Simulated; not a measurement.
# SiO2 (P3_221): H_i (8-fold void), q = +1, part 2 of 3

One charge state (+1) of a hydrogen interstitial in SiO2 (P3_221), run in a cell of 72 host atoms with 1 H put in.

Plane-wave PAW DFT, PBEsol, HSE06 and PBE0; relaxation and single points of a defect supercell at fixed charge in a uniform background.

So far. Step 2 (Relaxation, PBEsol): Among the atoms that came to bonding distance: O59–H73 1.04 Å (from 2.28).

## (3) Relaxing the atoms, HSE06

Level of this step: plane-wave PAW DFT, HSE06; relaxation of all atoms of a supercell at fixed charge in a uniform background; PAW set soft_1.

A change of functional changes the forces, most of all where a carrier localises, so the structure is relaxed again under HSE06.

The sampling is now the zone centre alone.

Contents of qp1.hrelax/input.yaml:

```yaml
crystal:
  checkpoint: "../qp1.relax.run"
  host: checkpoint
total_charge: 1
basis:
  ecutwfc: 420
  xc_grid: 2
hamiltonian:
  xc: hse06
  pseudopotentials: { kind: paw, paw: { folder: soft_1 } }
kpoints:
  mp_grid: { grid: [1, 1, 1] }
scf:
  occupations: { method: fixed }
  max_iter: 60
output:
  forces: true
  charged_corrections:
    epsilon: [2.49, 2.49, 2.52]
    static_epsilon: [4.63, 4.63, 4.85]
    defect_position: [1.0, 0.17373, 0.416667]
relax:
  f_tol: 0.03
  max_steps: 40
  escape_saddle: false
checkpoint:
  read: "../qp1.relax.run"
  write: "../qp1.hrelax.run"
  compress: false
  write_wavefunctions: true
  write_every: 100000
```

On the command line:

```sh
$ dft run input.yaml --threads 8 --pin off --max-ram 18841MiB --backend cpu --events-out ev --progress --plain --runs-dir out
```

Numbers of over 12 decimals in the logs are rounded to 6 here.

The program printed:

```text
[...]
Warning: checkpoint.read: hamiltonian.xc differs: saved pbesol, current hse06; the SCF iterates under this deck's functional from the saved state
crystal.checkpoint: the structure is that of <dir>, a `relax` run, at its step 20: its result, under pbesol at a charge of 1 e; 73 atoms read, 0 with a starting moment; this deck's functional is hse06; crystal.structure_sha256 for this input is
exact exchange: scf.exx.singularity resolves to wigner_seitz, which cuts the screened interaction at the faces of the exchange supercell's Wigner-Seitz cell, so that each pair interacts once, at the shortest of its separations (the periodic images that this [...]
[...]
davidson cushion auto → on  (no smearing: the cushion is to keep the highest requested band from converging to the state above it; pin scf.eigensolver.cushion to override)
Crystal: 73 atoms, lattice volume = 923.038 Å³
Basis set: ecut = 420 eV, 18049 PW (Γ), exchange–correlation on 144×144×150 points (8 copies of the dense FFT grid, shifted against one another)
Bands: 265, of which v1, the nominal top of the filled ones, is band 192 counted from 1 (191 counted from 0)
Symmetry: 1 space group operations
[...]
k-points: 1
[...]
SCF iter   3: F=—  HF=-42598.160064 eV  |F-HF|=—  |Δ(HF+E_count)|=   3.76e-2  Δρ=5.13e-4  dr2=1.01e-3  ethr=2.92e-7  ⟨swp⟩=5.0  Hψ=1555  notcnv=0
eigensolver tolerance schedule: the retry pair's looser diagonalisation over-reported the residual by 0.11 of it (diagonalisation noise at 0.11 of the residual, at the tolerance the schedule requests for it); [...]
SCF iter   4: F=—  HF=-42598.160279 eV  |F-HF|=—  |Δ(HF+E_count)|=   2.15e-4  Δρ=2.81e-4  dr2=6.46e-4  ethr=2.64e-7  ⟨swp⟩=4.0  Hψ=771  notcnv=0
[...]
SCF iter   8: F=-42598.159422 eV  HF=-42598.159422 eV  |F-HF|=3.51e-8  |Δ(HF+E_count)|=   5.41e-7  Δρ=3.70e-6  dr2=9.38e-8  ethr=4.75e-10  ⟨swp⟩=4.0  Hψ=712  notcnv=0
SCF 1 converged in 8 iterations: F = -42598.159422 eV  dr2 = 9.38e-8
[...]
Exchange kernel: α = 0.2500, screened, ω = 0.2079 Å⁻¹, Wigner–Seitz truncation, v(0) = 894.8054 eV·Å³, q-mesh 1×1×1, nearest image of the exchange supercell L = 9.90 Å, pair-density grid 45×45×54, without the augmentation charges, whose exchange is taken in [...]
Frozen-core exchange: fock
[...]
SCF iter   6: F=-42606.227529 eV  HF=-42606.227532 eV  |F-HF|=3.51e-6  |Δ(HF+E_count)|=   7.95e-5  Δρ=2.76e-5  dr2=1.06e-5  ethr=3.49e-8  ⟨swp⟩=4.0  Hψ=841  notcnv=0
SCF 2 stopped early in 6 iterations: F = -42606.227529 eV  dr2 = 1.06e-5
  Residual-converged pass: ⟨swp⟩=4.0  Hψ=829  notcnv=0  max |occ|·‖R‖ = 5.4e-6 eV (tolerance 6.7e-6 eV)  dr2=1.09e-5  dr2_onsite=3.26e-7  max |Δocc| = 0.0e0
hybrid outer 1: dexx = +1.350e-1 eV, tail = 1.51e-4 eV
SCF iter   1: F=—  HF=-42606.226470 eV  |F-HF|=—  |Δ(HF+E_count)|=         —  Δρ=4.19e-5  dr2=9.48e-6  ethr=1.97e-7  ⟨swp⟩=7.0  Hψ=757  notcnv=0
[...]
SCF iter   4: F=-42606.226470 eV  HF=-42606.226470 eV  |F-HF|=2.67e-8  |Δ(HF+E_count)|=   7.91e-8  Δρ=2.10e-6  dr2=3.12e-8  ethr=7.25e-11  ⟨swp⟩=4.0  Hψ=801  notcnv=0
SCF 3 converged in 4 iterations: F = -42606.226470 eV  dr2 = 3.12e-8
[...]
hybrid outer 2: dexx = +2.066e-6 eV, tail = 9.20e-8 eV, Δε = 1.03e-3 eV (about 2.58e-5 eV left of the loop's levels), ΔF = 2.26e-3 eV/Å (tail 2.92e-4)
relax step   1: F+E_penalty+E_count = -42606.22647036 eV  Δ(F+E_penalty+E_count) = +0.000e0 eV  max|allowed force component| = 5.962e-1 eV/Å  Δτ_max = 0.0000 Å  (18 SCF iters, accepted)
[...]
relax step   2: F+E_penalty+E_count = -42606.29809078 eV  Δ(F+E_penalty+E_count) = -7.162e-2 eV  max|allowed force component| = 4.421e-1 eV/Å  Δτ_max = 0.0197 Å  (8 SCF iters, dr2 threshold 2.22e-5 eV, accepted)
relax step   3: F+E_penalty+E_count = -42606.34222092 eV  Δ(F+E_penalty+E_count) = -4.413e-2 eV  max|allowed force component| = 1.189e0 eV/Å  Δτ_max = 0.0818 Å  (10 SCF iters, dr2 threshold 1.22e-5 eV, accepted)
relax step   4: F+E_penalty+E_count = -42606.39122361 eV  Δ(F+E_penalty+E_count) = -4.900e-2 eV  max|allowed force component| = 7.149e-1 eV/Å  Δτ_max = 0.0881 Å  (9 SCF iters, dr2 threshold 1.00e-4 eV, accepted)
relax step   5: F+E_penalty+E_count = -42606.43728017 eV  Δ(F+E_penalty+E_count) = -4.606e-2 eV  max|allowed force component| = 1.326e-1 eV/Å  Δτ_max = 0.0983 Å  (9 SCF iters, dr2 threshold 1.00e-4 eV, accepted)
relax step   6: F+E_penalty+E_count = -42606.44009717 eV  Δ(F+E_penalty+E_count) = -2.817e-3 eV  max|allowed force component| = 1.142e-1 eV/Å  Δτ_max = 0.0165 Å  (10 SCF iters, dr2 threshold 1.10e-6 eV, accepted)
[...]
relax step   7: F+E_penalty+E_count = -42606.44160899 eV  Δ(F+E_penalty+E_count) = -1.512e-3 eV  max|allowed force component| = 2.348e-2 eV/Å  Δτ_max = 0.0141 Å  (10 SCF iters, accepted)
hybrid SCF converged: 2 outer / 10 inner (+0 warm-up), last move |dexx| = 3.87e-6 eV, tail = 5.75e-8 eV
Stability not checked: this state was not tested for a lower state beside it, because the functional holds exact exchange (a hybrid, or Hartree-Fock), whose exchange loop this test does not read (fock_operator; see scf.lower_state_search)
Free energy (F): -42606.441609 eV
[...]
Internal energy: -42606.441609 eV  (E = F + TS)
E sigma→0 (E₀):  -42606.441609 eV
Fermi energy:    1.074364 eV
[...]
--- Forces (eV/Å), atoms counted from 1 ---
  atom   1  Si    -0.00752659    -0.00956274     0.00392843
  atom   2  Si     0.00150608    -0.00077376     0.00633294
  [... 1 atom left out ...]
  atom   4  O      0.00142999    -0.00285571    -0.00299520
  [... 2 atoms left out ...]
  atom   7  O      0.00075910     0.00751178     0.00050410
  [... 3 atoms left out ...]
  atom  11  Si    -0.00432133     0.00011504    -0.00320974
  [... 3 atoms left out ...]
  atom  15  O     -0.00973258    -0.00102887     0.00194853
  [... 23 atoms left out ...]
  atom  39  Si     0.02347831    -0.00920105     0.01103675
  [... 3 atoms left out ...]
  atom  43  O     -0.00170157     0.00028430     0.00556554
  [... 1 atom left out ...]
  atom  45  O      0.00246745    -0.00153298    -0.00357582
  [... 7 atoms left out ...]
  atom  53  O      0.00385727     0.00057766     0.00346476
  [... 5 atoms left out ...]
  atom  59  O     -0.01727374    -0.02109983    -0.00726115
  [... 13 atoms left out ...]
  atom  73  H      0.00652605     0.00209014     0.00103205
  max |Σ_I F_I| component: 3.53e-4 eV/Å
[...]
--- Band table (eV) ---
[...]
guard bands above this table: 25 of the run's 265 bands. The solve was not asked for them (output.publish_guard_bands: true or output.eigenvalues: true publishes all)
--- Relaxed structure (7 steps of the walk, 7 accepted, 0 SCFs on fresh bases) ---
  F+E_penalty+E_count = -42606.44160899 eV   max|allowed force component| = 2.348e-2 eV/Å
  atoms:
    - { symbol: Si, position: [0.000892, 0.249367, 0.158801] }
    - { symbol: Si, position: [0.265651, 0.269586, -0.005727] }
    [... 1 atom left out ...]
    - { symbol: O, position: [0.073596, 0.373841, 0.269061] }
    [... 2 atoms left out ...]
    - { symbol: O, position: [0.167753, 0.108059, 0.402962] }
    [... 3 atoms left out ...]
    - { symbol: Si, position: [0.252171, 0.254716, 0.500653] }
    [... 3 atoms left out ...]
    - { symbol: O, position: [0.129762, 0.211311, 0.611317] }
    [... 23 atoms left out ...]
    - { symbol: Si, position: [0.744474, 0.006381, 0.325409] }
    [... 3 atoms left out ...]
    - { symbol: O, position: [0.712480, 0.121852, 0.404196] }
    [... 1 atom left out ...]
    - { symbol: O, position: [0.870620, 0.084775, 0.219614] }
    [... 7 atoms left out ...]
    - { symbol: O, position: [0.927212, 0.299530, 0.563923] }
    [... 5 atoms left out ...]
    - { symbol: O, position: [0.837712, 0.938026, 0.423861] }
    [... 13 atoms left out ...]
    - { symbol: H, position: [-0.046384, -0.001606, 0.416606] }
```

Elapsed: 4.6 min, on 8 threads of Arm Neoverse V2, shared host; peak memory 2.2 GiB; 35 min of CPU time.

Relaxation path:

| step | energy less that of the first step (eV) | largest force component (eV/Å) |
| --- | --- | --- |
| 1 | 0.0000 | 0.5962 |
| 2 | -0.0716 | 0.4421 |
| 3 | -0.1158 | 1.1894 |
| 4 | -0.1648 | 0.7149 |
| 5 | -0.2108 | 0.1326 |
| 6 | -0.2136 | 0.1142 |
| 7 | -0.2151 | 0.0235 |

The atoms that moved most (Å):

```csv
atom,dx,dy,dz,length
H73,-0.079,-0.074,-0.005,0.109
O7,0.082,0.040,-0.011,0.092
O33,-0.050,0.011,-0.047,0.069
O17,-0.017,0.045,0.047,0.067
O59,-0.043,-0.050,-0.011,0.067
O63,0.009,0.050,0.044,0.067
O32,0.007,-0.042,-0.044,0.061
O71,-0.056,-0.012,0.019,0.060
```

The largest force component ends at 0.0235 eV/Å, within the tolerance of 0.03 eV/Å. The energy fell by 0.22 eV.

Neighbours of H73 at the end:

| atom | distance (Å) |
| --- | --- |
| O59 | 0.997 |
| O7 | 1.841 |
| Si65 | 2.307 |
| Si39 | 2.332 |
| O71 | 2.512 |
| O45 | 2.589 |
| O22 | 2.662 |
| Si3 | 2.817 |

## (4) Levels and charges at this geometry

This run also reports how far each state near the gap is spread.

Contents of qp1.hyb/input.yaml:

```yaml
crystal:
  checkpoint: "../qp1.hrelax.run"
  host: checkpoint
total_charge: 1
basis:
  ecutwfc: 420
  xc_grid: 2
hamiltonian:
  xc: hse06
  pseudopotentials: { kind: paw, paw: { folder: soft_1 } }
kpoints:
  mp_grid: { grid: [1, 1, 1] }
scf:
  occupations: { method: fixed }
  max_iter: 60
output:
  forces: true
  charged_corrections:
    epsilon: [2.49, 2.49, 2.52]
    static_epsilon: [4.63, 4.63, 4.85]
    defect_position: [1.0, 0.17373, 0.416667]
  eigenvalues: true
  eigenstates: { localisation: true }
  populations: true
checkpoint:
  read: "../qp1.hrelax.run"
  write: "../qp1.hyb.run"
  compress: false
  write_wavefunctions: false
  write_every: 100000
```

The program printed:

```text
[...]
Crystal: 73 atoms, lattice volume = 923.038 Å³
Basis set: ecut = 420 eV, 18049 PW (Γ), exchange–correlation on 144×144×150 points (8 copies of the dense FFT grid, shifted against one another)
Bands: 265, of which v1, the nominal top of the filled ones, is band 192 counted from 1 (191 counted from 0)
Symmetry: 1 space group operations
[...]
k-points: 1
[...]
Stability of the state it starts from, as read at its close in the unpolarized treatment: not read, because the functional holds exact exchange (a hybrid, or Hartree-Fock), whose exchange loop this test does not read (fock_operator)
[...]
Frozen-core exchange: fock
[...]
SCF iter   2: F=-42606.441609 eV  HF=-42606.441609 eV  |F-HF|=2.11e-10  |Δ(HF+E_count)|=  5.46e-10  Δρ=9.65e-7  dr2=3.10e-9  ethr=1.95e-12  ⟨swp⟩=4.0  Hψ=814  notcnv=0
SCF 1 converged in 2 iterations: F = -42606.441609 eV  dr2 = 3.10e-9
[...]
[... 7 atoms left out ...]
  atom  53  O      0.00381515     0.00044835     0.00344169
  [... 5 atoms left out ...]
  atom  59  O     -0.01674361    -0.02033715    -0.00719246
  [... 13 atoms left out ...]
  atom  73  H      0.00655739     0.00211082     0.00102418
  max |Σ_I F_I| component: 4.72e-4 eV/Å
[...]
F Makov-Payne    = n/a  (the rows are of the electrons' constant alone; dft place-levels tells what screens the charge)
[...]
--- Band table (eV) ---
[...]
--- Löwdin populations: 73 sites ---
  site symbol       q [e]
     0     Si      2.1959
     1     Si      2.1948
  [... 1 atom left out ...]
     3      O      6.7855
[...]
6      O      6.7912
[...]
10     Si      2.2047
[...]
14      O      6.7895
[...]
38     Si      2.1862
  [... 3 atoms left out ...]
    42      O      6.7746
  [... 1 atom left out ...]
    44      O      6.7817
  [... 7 atoms left out ...]
    52      O      6.7859
  [... 5 atoms left out ...]
    58      O      6.6557
  [... 13 atoms left out ...]
    72      H      0.5569
  spilling = 0.013757 (of n_electrons = 384.000000)
[key lines of the parts left out:]
Free energy (F): -42606.441609 eV
Fermi energy:    1.074359 eV
```

Elapsed: 40 s, on 8 threads; peak memory 2.3 GiB; 4.9 min of CPU time.

Reading the cycles: dr2 is the Hartree energy of the density residual (eV), the measure of convergence; HF is the Harris–Foulkes estimate of the energy, which meets the free energy F at convergence.

From eigenstates.tsv, first k-point; energies on the run's zero. The participation number counts the atoms that a state is spread over, of 73; bands count from 0.

| spin | band | energy (eV) | occupation | participation | largest share on | share |
| --- | --- | --- | --- | --- | --- | --- |
| both | 186 | 0.899 | 2.00 | 24.1 | O62 | 0.09 |
| both | 187 | 0.919 | 2.00 | 21.9 | O18 | 0.10 |
| both | 188 | 0.941 | 2.00 | 24.4 | O32 | 0.09 |
| both | 189 | 1.044 | 2.00 | 28.3 | O16 | 0.07 |
| both | 190 | 1.060 | 2.00 | 31.8 | O13 | 0.07 |
| both | 191 | 1.074 | 2.00 | 22.8 | O14 | 0.08 |
| both | 192 | 8.668 | 0.00 | 63.4 | H73 | 0.03 |
| both | 193 | 10.490 | 0.00 | 34.1 | H73 | 0.09 |
| both | 194 | 10.684 | 0.00 | 49.7 | O69 | 0.05 |
| both | 195 | 10.988 | 0.00 | 46.9 | O23 | 0.04 |
| both | 196 | 11.028 | 0.00 | 47.6 | O15 | 0.05 |

Under HSE06 at the zone centre alone, the highest filled state is spread over 23 of 73 atoms, and the lowest empty one, 7.59 eV above it, is spread over 63 of 73 atoms.

Löwdin populations of the atoms near the centre, and their excess over far atoms of the same element, which can also hold differences between inequivalent host sites (the log counts sites from 0):

```csv
atom,distance from the centre (Å),electrons,excess
H73,1.56,0.557,-
O7,2.07,6.791,0.008
O59,2.07,6.656,-0.128
O53,2.35,6.786,0.002
O4,2.36,6.786,0.002
Si11,2.39,2.205,0.010
O15,2.41,6.789,0.006
O45,2.43,6.782,-0.002
```

[end of part 2 of 3]

[Logs are printed without paths, hosts, clocks, repeated set-up lines and the standing remarks that a program may print on its own settings, such as how far it seeks lower states.]

[Hosts, paths, dates, database ids (printed as entryN), source tags and the programs' standing remarks are cut or masked in the printed files.]

[A defect's name tells the site on which it was built; relaxed atoms can leave that site.]

[For some hosts the program warned that the k-mesh of the response run may be too coarse for force constants and the static dielectric constant; such warnings are not shown here.]
